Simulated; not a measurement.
# The self-interstitial Si_i (4-fold void) in Si3N4 (P6_3/m) at charge +4, part 2 of 3

Wanted: the geometry of Si_i (4-fold void) at charge +4 in Si3N4 (P6_3/m), and the states that it brings. We take a cell of 126 host atoms with 1 Si put in.

Plane-wave PAW DFT, PBEsol; relaxation and single points of a defect supercell at fixed charge in a uniform background.

So far. Step 2 (Relaxation, PBEsol): After 80 cycles the residual stands at 0.45, against 0.45 at cycle 41 and a least value of 0.025. The cap of 80 cycles in the input ended the loop.

## Step 3: Relaxation

Level of this step: plane-wave PAW DFT, PBEsol; relaxation of all atoms of a defect supercell at fixed charge in a uniform background; PAW set soft_1.

Each atom starts 0.05 Å or so off its site in a random direction. Forces are taken at one point at (¼, ¼, ¼). The cell holds 4 electrons fewer than the neutral one, with a uniform background that keeps it neutral on the whole.

Run again with a Fermi–Dirac width of 0.01 eV in place of fixed occupations.

File qp4.relax_smeared/input.yaml:

```yaml
crystal:
  lattice:
    - [11.43668588, 6.60297367, 0.0]
    - [-11.43668588, 6.60297367, 0.0]
    - [0.0, 0.0, 8.73076733]
  atoms:
    - { symbol: Si, position: [0.01950046, 0.80655545, 0.25] }
    - { symbol: Si, position: [0.3528338, 0.47322211, 0.25] }
    - { symbol: Si, position: [0.68616713, 0.13988878, 0.25] }
    - { symbol: Si, position: [0.21294502, 0.01950046, 0.08333333] }
    - { symbol: Si, position: [0.54627835, 0.68616713, 0.08333333] }
    - { symbol: Si, position: [0.87961168, 0.3528338, 0.08333333] }
    - { symbol: Si, position: [0.13988878, 0.45372165, 0.08333333] }
    - { symbol: Si, position: [0.47322211, 0.12038832, 0.08333333] }
    - { symbol: Si, position: [0.80655545, 0.78705498, 0.08333333] }
    - { symbol: Si, position: [0.19344455, 0.21294502, 0.25] }
    - { symbol: Si, position: [0.52677789, 0.87961168, 0.25] }
    - { symbol: Si, position: [0.86011122, 0.54627835, 0.25] }
    - { symbol: Si, position: [0.12038832, 0.6471662, 0.25] }
    - { symbol: Si, position: [0.45372165, 0.31383287, 0.25] }
    - { symbol: Si, position: [0.78705498, 0.98049954, 0.25] }
    - { symbol: Si, position: [0.31383287, 0.86011122, 0.08333333] }
    - { symbol: Si, position: [0.6471662, 0.52677789, 0.08333333] }
    - { symbol: Si, position: [0.98049954, 0.19344455, 0.08333333] }
    - { symbol: "N", position: [0.0, 0.66666667, 0.25] }
    - { symbol: "N", position: [0.33333333, 0.33333333, 0.25] }
    - { symbol: "N", position: [0.66666667, 0.0, 0.25] }
    - { symbol: "N", position: [0.0, 0.33333333, 0.08333333] }
    - { symbol: "N", position: [0.33333333, 0.0, 0.08333333] }
    - { symbol: "N", position: [0.66666667, 0.66666667, 0.08333333] }
    - { symbol: "N", position: [0.21345843, 0.45653274, 0.25] }
    - { symbol: "N", position: [0.54679176, 0.12319941, 0.25] }
    - { symbol: "N", position: [0.8801251, 0.78986608, 0.25] }
    - { symbol: "N", position: [0.09025902, 0.8801251, 0.08333333] }
    - { symbol: "N", position: [0.42359235, 0.54679176, 0.08333333] }
    - { symbol: "N", position: [0.75692569, 0.21345843, 0.08333333] }
    - { symbol: "N", position: [0.12319941, 0.57640765, 0.08333333] }
    - { symbol: "N", position: [0.45653274, 0.24307431, 0.08333333] }
    - { symbol: "N", position: [0.78986608, 0.90974098, 0.08333333] }
    - { symbol: "N", position: [0.21013392, 0.09025902, 0.25] }
    - { symbol: "N", position: [0.54346726, 0.75692569, 0.25] }
    - { symbol: "N", position: [0.87680059, 0.42359235, 0.25] }
    - { symbol: "N", position: [0.1198749, 0.21013392, 0.08333333] }
    - { symbol: "N", position: [0.45320824, 0.87680059, 0.08333333] }
    - { symbol: "N", position: [0.78654157, 0.54346726, 0.08333333] }
    - { symbol: "N", position: [0.24307431, 0.78654157, 0.25] }
    - { symbol: "N", position: [0.57640765, 0.45320824, 0.25] }
    - { symbol: "N", position: [0.90974098, 0.1198749, 0.25] }
    - { symbol: Si, position: [0.01950046, 0.80655545, 0.58333333] }
    - { symbol: Si, position: [0.3528338, 0.47322211, 0.58333333] }
    - { symbol: Si, position: [0.68616713, 0.13988878, 0.58333333] }
    - { symbol: Si, position: [0.21294502, 0.01950046, 0.41666667] }
    - { symbol: Si, position: [0.54627835, 0.68616713, 0.41666667] }
    - { symbol: Si, position: [0.87961168, 0.3528338, 0.41666667] }
    - { symbol: Si, position: [0.13988878, 0.45372165, 0.41666667] }
    - { symbol: Si, position: [0.47322211, 0.12038832, 0.41666667] }
    - { symbol: Si, position: [0.80655545, 0.78705498, 0.41666667] }
    - { symbol: Si, position: [0.19344455, 0.21294502, 0.58333333] }
    - { symbol: Si, position: [0.52677789, 0.87961168, 0.58333333] }
    - { symbol: Si, position: [0.86011122, 0.54627835, 0.58333333] }
    - { symbol: Si, position: [0.12038832, 0.6471662, 0.58333333] }
    - { symbol: Si, position: [0.45372165, 0.31383287, 0.58333333] }
    - { symbol: Si, position: [0.78705498, 0.98049954, 0.58333333] }
    - { symbol: Si, position: [0.31383287, 0.86011122, 0.41666667] }
    - { symbol: Si, position: [0.6471662, 0.52677789, 0.41666667] }
    - { symbol: Si, position: [0.98049954, 0.19344455, 0.41666667] }
    - { symbol: "N", position: [0.0, 0.66666667, 0.58333333] }
    - { symbol: "N", position: [0.33333333, 0.33333333, 0.58333333] }
    - { symbol: "N", position: [0.66666667, 0.0, 0.58333333] }
    - { symbol: "N", position: [0.0, 0.33333333, 0.41666667] }
    - { symbol: "N", position: [0.33333333, 0.0, 0.41666667] }
    - { symbol: "N", position: [0.66666667, 0.66666667, 0.41666667] }
    - { symbol: "N", position: [0.21345843, 0.45653274, 0.58333333] }
    - { symbol: "N", position: [0.54679176, 0.12319941, 0.58333333] }
    - { symbol: "N", position: [0.8801251, 0.78986608, 0.58333333] }
    - { symbol: "N", position: [0.09025902, 0.8801251, 0.41666667] }
    - { symbol: "N", position: [0.42359235, 0.54679176, 0.41666667] }
    - { symbol: "N", position: [0.75692569, 0.21345843, 0.41666667] }
    - { symbol: "N", position: [0.12319941, 0.57640765, 0.41666667] }
    - { symbol: "N", position: [0.45653274, 0.24307431, 0.41666667] }
    - { symbol: "N", position: [0.78986608, 0.90974098, 0.41666667] }
    - { symbol: "N", position: [0.21013392, 0.09025902, 0.58333333] }
    - { symbol: "N", position: [0.54346726, 0.75692569, 0.58333333] }
    - { symbol: "N", position: [0.87680059, 0.42359235, 0.58333333] }
    - { symbol: "N", position: [0.1198749, 0.21013392, 0.41666667] }
    - { symbol: "N", position: [0.45320824, 0.87680059, 0.41666667] }
    - { symbol: "N", position: [0.78654157, 0.54346726, 0.41666667] }
    - { symbol: "N", position: [0.24307431, 0.78654157, 0.58333333] }
    - { symbol: "N", position: [0.57640765, 0.45320824, 0.58333333] }
    - { symbol: "N", position: [0.90974098, 0.1198749, 0.58333333] }
    - { symbol: Si, position: [0.01950046, 0.80655545, 0.91666667] }
    - { symbol: Si, position: [0.3528338, 0.47322211, 0.91666667] }
    - { symbol: Si, position: [0.68616713, 0.13988878, 0.91666667] }
    - { symbol: Si, position: [0.21294502, 0.01950046, 0.75] }
    - { symbol: Si, position: [0.54627835, 0.68616713, 0.75] }
    - { symbol: Si, position: [0.87961168, 0.3528338, 0.75] }
    - { symbol: Si, position: [0.13988878, 0.45372165, 0.75] }
    - { symbol: Si, position: [0.47322211, 0.12038832, 0.75] }
    - { symbol: Si, position: [0.80655545, 0.78705498, 0.75] }
    - { symbol: Si, position: [0.19344455, 0.21294502, 0.91666667] }
    - { symbol: Si, position: [0.52677789, 0.87961168, 0.91666667] }
    - { symbol: Si, position: [0.86011122, 0.54627835, 0.91666667] }
    - { symbol: Si, position: [0.12038832, 0.6471662, 0.91666667] }
    - { symbol: Si, position: [0.45372165, 0.31383287, 0.91666667] }
    - { symbol: Si, position: [0.78705498, 0.98049954, 0.91666667] }
    - { symbol: Si, position: [0.31383287, 0.86011122, 0.75] }
    - { symbol: Si, position: [0.6471662, 0.52677789, 0.75] }
    - { symbol: Si, position: [0.98049954, 0.19344455, 0.75] }
    - { symbol: "N", position: [0.0, 0.66666667, 0.91666667] }
    - { symbol: "N", position: [0.33333333, 0.33333333, 0.91666667] }
    - { symbol: "N", position: [0.66666667, 0.0, 0.91666667] }
    - { symbol: "N", position: [0.0, 0.33333333, 0.75] }
    - { symbol: "N", position: [0.33333333, 0.0, 0.75] }
    - { symbol: "N", position: [0.66666667, 0.66666667, 0.75] }
    - { symbol: "N", position: [0.21345843, 0.45653274, 0.91666667] }
    - { symbol: "N", position: [0.54679176, 0.12319941, 0.91666667] }
    - { symbol: "N", position: [0.8801251, 0.78986608, 0.91666667] }
    - { symbol: "N", position: [0.09025902, 0.8801251, 0.75] }
    - { symbol: "N", position: [0.42359235, 0.54679176, 0.75] }
    - { symbol: "N", position: [0.75692569, 0.21345843, 0.75] }
    - { symbol: "N", position: [0.12319941, 0.57640765, 0.75] }
    - { symbol: "N", position: [0.45653274, 0.24307431, 0.75] }
    - { symbol: "N", position: [0.78986608, 0.90974098, 0.75] }
    - { symbol: "N", position: [0.21013392, 0.09025902, 0.91666667] }
    - { symbol: "N", position: [0.54346726, 0.75692569, 0.91666667] }
    - { symbol: "N", position: [0.87680059, 0.42359235, 0.91666667] }
    - { symbol: "N", position: [0.1198749, 0.21013392, 0.75] }
    - { symbol: "N", position: [0.45320824, 0.87680059, 0.75] }
    - { symbol: "N", position: [0.78654157, 0.54346726, 0.75] }
    - { symbol: "N", position: [0.24307431, 0.78654157, 0.91666667] }
    - { symbol: "N", position: [0.57640765, 0.45320824, 0.91666667] }
    - { symbol: "N", position: [0.90974098, 0.1198749, 0.91666667] }
    - { symbol: Si, position: [0.353657, 0.639349, 0.218405] }
  host:
    repeats: [1, 1, 3]
    atoms:
      - { symbol: Si, position: [0.01950046, 0.80655545, 0.75] }
      - { symbol: Si, position: [0.3528338, 0.47322211, 0.75] }
      # ... 40 more atoms of the perfect host
total_charge: 4
basis:
  ecutwfc: 420
  xc_grid: 2
hamiltonian:
  xc: pbesol
  pseudopotentials: { kind: paw, paw: { folder: soft_1 }, xc_functional: pbe }
kpoints:
  mp_grid: { grid: [1, 1, 1], shift: [0.25, 0.25, 0.25] }
scf:
  occupations: { method: fermi_dirac, width: 0.01 }
  max_iter: 80
output:
  forces: true
  charged_corrections:
    epsilon: [4.29, 4.29, 4.37]
    static_epsilon: [8.29, 8.29, 8.25]
    defect_position: [0.353657, 0.639349, 0.218405]
relax:
  f_tol: 0.02
  max_steps: 80
  random_displacement: { amplitude: 0.05, seed: 1340 }
checkpoint:
  write: "../qp4.relax_smeared.run"
  compress: false
  write_wavefunctions: true
  write_every: 100000
```

Run with:

```bash
dft run input.yaml --threads 8 --pin off --max-ram 15073MiB --backend cpu --events-out ev --progress --plain --runs-dir out
```

Numbers of over 12 decimals in the logs are rounded to 6 here.

Log:

```text
[...]
Crystal: 127 atoms, lattice volume = 1318.628 Å³
Basis set: ecut = 420 eV, 25805 PW (Γ), exchange–correlation on 180×180×120 points (8 copies of the dense FFT grid, shifted against one another)
Bands: 415, of which v1, the nominal top of the filled ones, is band 288 counted from 1 (287 counted from 0)
Symmetry: 1 space group operations
k-points: 1
[...]
SCF iter   1: F=—  HF=-61716.478300 eV  |F-HF|=—  |Δ(HF+E_count)|=         —  Δρ=1.56e-1  dr2=3.52e2  ethr=3.10e-3  ⟨swp⟩=6.0  Hψ=1884  notcnv=0  defer=65
[...]
SCF iter  11: F=-61610.817121 eV  HF=-61610.817126 eV  |F-HF|=4.94e-6  |Δ(HF+E_count)|=   4.52e-6  Δρ=1.63e-5  dr2=6.21e-6  ethr=1.74e-9  ⟨swp⟩=4.0  Hψ=1182  notcnv=0
SCF 1 converged in 11 iterations: F = -61610.817121 eV  dr2 = 6.21e-6
[...]
relax step   1: F+E_penalty+E_count = -61610.81712125 eV  Δ(F+E_penalty+E_count) = +0.000e0 eV  max|allowed force component| = 5.498e0 eV/Å  Δτ_max = 0.0000 Å  (11 SCF iters, dr2 threshold 1.00e-5 eV, accepted)
[... the SCF cycles and remarks between the steps are left out from here to the last step ...]
relax step   2: F+E_penalty+E_count = -61615.13427011 eV  Δ(F+E_penalty+E_count) = -4.317e0 eV  max|allowed force component| = 2.806e0 eV/Å  Δτ_max = 0.1676 Å  (8 SCF iters, dr2 threshold 1.00e-4 eV, accepted)
relax step   3: F+E_penalty+E_count = -61617.48527794 eV  Δ(F+E_penalty+E_count) = -2.351e0 eV  max|allowed force component| = 4.220e-1 eV/Å  Δτ_max = 0.2000 Å  (11 SCF iters, dr2 threshold 1.00e-4 eV, accepted)
relax step   4: F+E_penalty+E_count = -61617.43940931 eV  Δ(F+E_penalty+E_count) = +4.587e-2 eV  max|allowed force component| = 8.641e-1 eV/Å  Δτ_max = 0.2000 Å  (17 SCF iters, dr2 threshold 1.11e-5 eV, rejected (line search))
relax step   5: F+E_penalty+E_count = -61617.60527519 eV  Δ(F+E_penalty+E_count) = -1.200e-1 eV  max|allowed force component| = 1.866e-1 eV/Å  Δτ_max = 0.0979 Å  (15 SCF iters, accepted)
relax step   6: F+E_penalty+E_count = -61617.67319982 eV  Δ(F+E_penalty+E_count) = -6.792e-2 eV  max|allowed force component| = 1.615e-1 eV/Å  Δτ_max = 0.1000 Å  (15 SCF iters, dr2 threshold 2.18e-6 eV, accepted)
relax step   7: F+E_penalty+E_count = -61617.71275191 eV  Δ(F+E_penalty+E_count) = -3.955e-2 eV  max|allowed force component| = 6.305e-1 eV/Å  Δτ_max = 0.1463 Å  (8 SCF iters, dr2 threshold 5.10e-6 eV, accepted)
relax step   8: F+E_penalty+E_count = -61617.73491169 eV  Δ(F+E_penalty+E_count) = -2.216e-2 eV  max|allowed force component| = 5.697e-1 eV/Å  Δτ_max = 0.2000 Å  (6 SCF iters, dr2 threshold 1.00e-4 eV, accepted)
relax step   9: F+E_penalty+E_count = -61617.73023757 eV  Δ(F+E_penalty+E_count) = +4.674e-3 eV  max|allowed force component| = 5.082e-1 eV/Å  Δτ_max = 0.1332 Å  (7 SCF iters, dr2 threshold 1.00e-4 eV, rejected (line search))
relax step  10: F+E_penalty+E_count = -61617.81758842 eV  Δ(F+E_penalty+E_count) = -8.268e-2 eV  max|allowed force component| = 2.099e-1 eV/Å  Δτ_max = 0.0666 Å  (9 SCF iters, accepted)
relax step  11: F+E_penalty+E_count = -61617.81470839 eV  Δ(F+E_penalty+E_count) = +2.880e-3 eV  max|allowed force component| = 2.492e-1 eV/Å  Δτ_max = 0.0907 Å  (6 SCF iters, dr2 threshold 5.98e-6 eV, rejected (line search))
relax step  12: F+E_penalty+E_count = -61617.83486786 eV  Δ(F+E_penalty+E_count) = -1.728e-2 eV  max|allowed force component| = 6.886e-2 eV/Å  Δτ_max = 0.0443 Å  (8 SCF iters, accepted)
relax step  13: F+E_penalty+E_count = -61617.83773753 eV  Δ(F+E_penalty+E_count) = -2.870e-3 eV  max|allowed force component| = 7.605e-3 eV/Å  Δτ_max = 0.0456 Å  (6 SCF iters, dr2 threshold 5.10e-7 eV, accepted)
iter 1 solved again at ethr=6.54e-11 eV; its pass at ethr=3.10e-3 eV (dr2=3.77e-7 eV) is discarded
[...]
SCF iter   3: F=-61617.837738 eV  HF=-61617.837738 eV  |F-HF|=1.80e-8  |Δ(HF+E_count)|=   7.41e-8  Δρ=1.54e-6  dr2=3.87e-8  ethr=1.74e-11  ⟨swp⟩=4.0  Hψ=1124  notcnv=0
SCF 14 converged in 3 iterations: F = -61617.837738 eV  dr2 = 3.87e-8
relax step  14: F+E_penalty+E_count = -61617.83773762 eV  Δ(F+E_penalty+E_count) = -9.342e-8 eV  max|allowed force component| = 7.649e-3 eV/Å  Δτ_max = 0.0000 Å  (3 SCF iters, accepted)
NSCF: frozen V_eff on 1 k-points
the band table was solved once a step of the walk had ended and its energy, with any forces and stress, was formed, with the checks that follow a solve (1897 applications of the Hamiltonian). They found nothing against the state; [...]
SCF converged after 3 iterations
Free energy (F): -61617.837738 eV
[...]
Internal energy: -61617.837738 eV  (E = F + TS)
E sigma→0 (E₀):  -61617.837738 eV
Fermi energy:    8.379261 eV
[...]
--- Forces (eV/Å), atoms counted from 1 ---
  atom   1  Si     0.00105039     0.00291219    -0.00025190
  atom   2  Si    -0.00123516     0.00665154    -0.00474438
  [... 2 atoms left out ...]
  atom   5  Si     0.00199795    -0.00609097     0.00093058
  [... 1 atom left out ...]
  atom   7  Si    -0.00721166    -0.00082281     0.00256397
  [... 3 atoms left out ...]
  atom  11  Si    -0.00283163     0.00270255    -0.00404751
  [... 13 atoms left out ...]
  atom  25  N      0.00235884    -0.00510468     0.00305474
  [... 3 atoms left out ...]
  atom  29  N      0.00206928     0.00272317    -0.00195630
  [... 5 atoms left out ...]
  atom  35  N      0.00488785     0.00297167     0.00086273
  [... 11 atoms left out ...]
  atom  47  Si    -0.00053999    -0.00076641    -0.00154775
  [... 23 atoms left out ...]
  atom  71  N     -0.00230836    -0.00337197    -0.00107023
  [... 55 atoms left out ...]
  atom 127  Si    -0.00413374     0.00009942    -0.00523694
  max |Σ_I F_I| component: 5.76e-5 eV/Å
--- Charged-cell corrections in eV (Makov–Payne, q = +4.000 e, ε = [8.290, 8.290, 8.250]) ---
  F (periodic)     = -61617.837738  (uncorrected; the corrections below are reported, never added to it)
  E_corr1          = +3.492632  (monopole, q²α_M/2ε̄L, of the cell on which ε is isotropic)
  F Makov-Payne    = -61614.345106  (F + E_corr1; no measured alignment; for a localised charge, not one spread in a band: unchecked)
  no potential alignment in this run, which stands beside a crystal: run the host's input off dft write-host-input, and read the two finished runs by dft place-levels (neither reads a slab, a wire or a sheet, whose cell leaves a vacuum)
--- Band table (eV) ---
[...]
--- Relaxed structure (14 steps of the walk, 11 accepted, 0 SCFs on fresh bases) ---
  F+E_penalty+E_count = -61617.83773762 eV   max|allowed force component| = 7.649e-3 eV/Å
  atoms:
    - { symbol: Si, position: [0.019370, 0.807737, 0.249900] }
    - { symbol: Si, position: [0.358387, 0.471362, 0.255606] }
    [... 2 atoms left out ...]
    - { symbol: Si, position: [0.553484, 0.691255, 0.078064] }
    [... 1 atom left out ...]
    - { symbol: Si, position: [0.138581, 0.446855, 0.078035] }
    [... 3 atoms left out ...]
    - { symbol: Si, position: [0.528640, 0.886223, 0.255571] }
    [... 13 atoms left out ...]
    - { symbol: N, position: [0.229543, 0.485100, 0.249824] }
    [... 3 atoms left out ...]
    - { symbol: N, position: [0.411052, 0.562249, 0.083830] }
    [... 5 atoms left out ...]
    - { symbol: N, position: [0.515179, 0.743779, 0.249886] }
    [... 11 atoms left out ...]
    - { symbol: Si, position: [0.545378, 0.684273, 0.422143] }
    [... 23 atoms left out ...]
    - { symbol: N, position: [0.425061, 0.545389, 0.419777] }
    [... 55 atoms left out ...]
    - { symbol: Si, position: [0.333920, 0.666113, 0.166994] }
```

Elapsed: 4 min, on 8 threads of Arm Neoverse V2, shared host; peak memory 3.1 GiB.

Step by step:

```
step  energy less that of the first step (eV)  largest force component (eV/Å)
   1                                   0.0000                          5.4979
   2                                  -4.3171                          2.8055
   3                                  -6.6682                          0.4220
   4                                  -6.6223                          0.8641
   5                                  -6.7882                          0.1866
   6                                  -6.8561                          0.1615
   7                                  -6.8956                          0.6305
   8                                  -6.9178                          0.5697
   9                                  -6.9131                          0.5082
  10                                  -7.0005                          0.2099
  11                                  -6.9976                          0.2492
  12                                  -7.0177                          0.0689
  13                                  -7.0206                          0.0076
  14                                  -7.0206                          0.0076
```

Relaxation steps 4, 9, 11 were tried and not accepted.

The atoms that moved most (Å, from the sites as typed, ahead of the random displacement, the mean shift of all atoms taken out):

```
 atom      dx      dy      dz  length
Si127  -0.533   0.045  -0.447   0.697
  N40   0.328  -0.018   0.001   0.328
  N38   0.152  -0.290   0.006   0.328
  N25  -0.144   0.293   0.001   0.327
  N31   0.181   0.271   0.006   0.326
  N35  -0.174  -0.275   0.001   0.326
  N29  -0.321   0.018   0.006   0.322
  Si2   0.084   0.023   0.051   0.101
```

The largest force component ends at 0.0076 eV/Å, within the tolerance of 0.02 eV/Å. The energy fell by 7.02 eV, counted from the randomly displaced start.

Neighbours of Si127 at the end:

```
atom  distance (Å)
 N25         2.201
 N29         2.201
 N35         2.202
 N38         2.213
 N31         2.214
 N40         2.217
 Si2         2.855
 Si5         2.856
 Si7         2.859
Si11         2.861
Si13         2.865
Si16         2.867
```

(Continued in part 3 of 3.)

[Logs are printed without paths, hosts, clocks, repeated set-up lines and the standing remarks that a program may print on its own settings, such as how far it seeks lower states.]

[Hosts, paths, dates, database ids (printed as entryN), source tags and the programs' standing remarks are cut or masked in the printed files.]

[A defect's name tells the site on which it was built; relaxed atoms can leave that site.]

[For some hosts the program warned that the k-mesh of the response run may be too coarse for force constants and the static dielectric constant; such warnings are not shown here.]
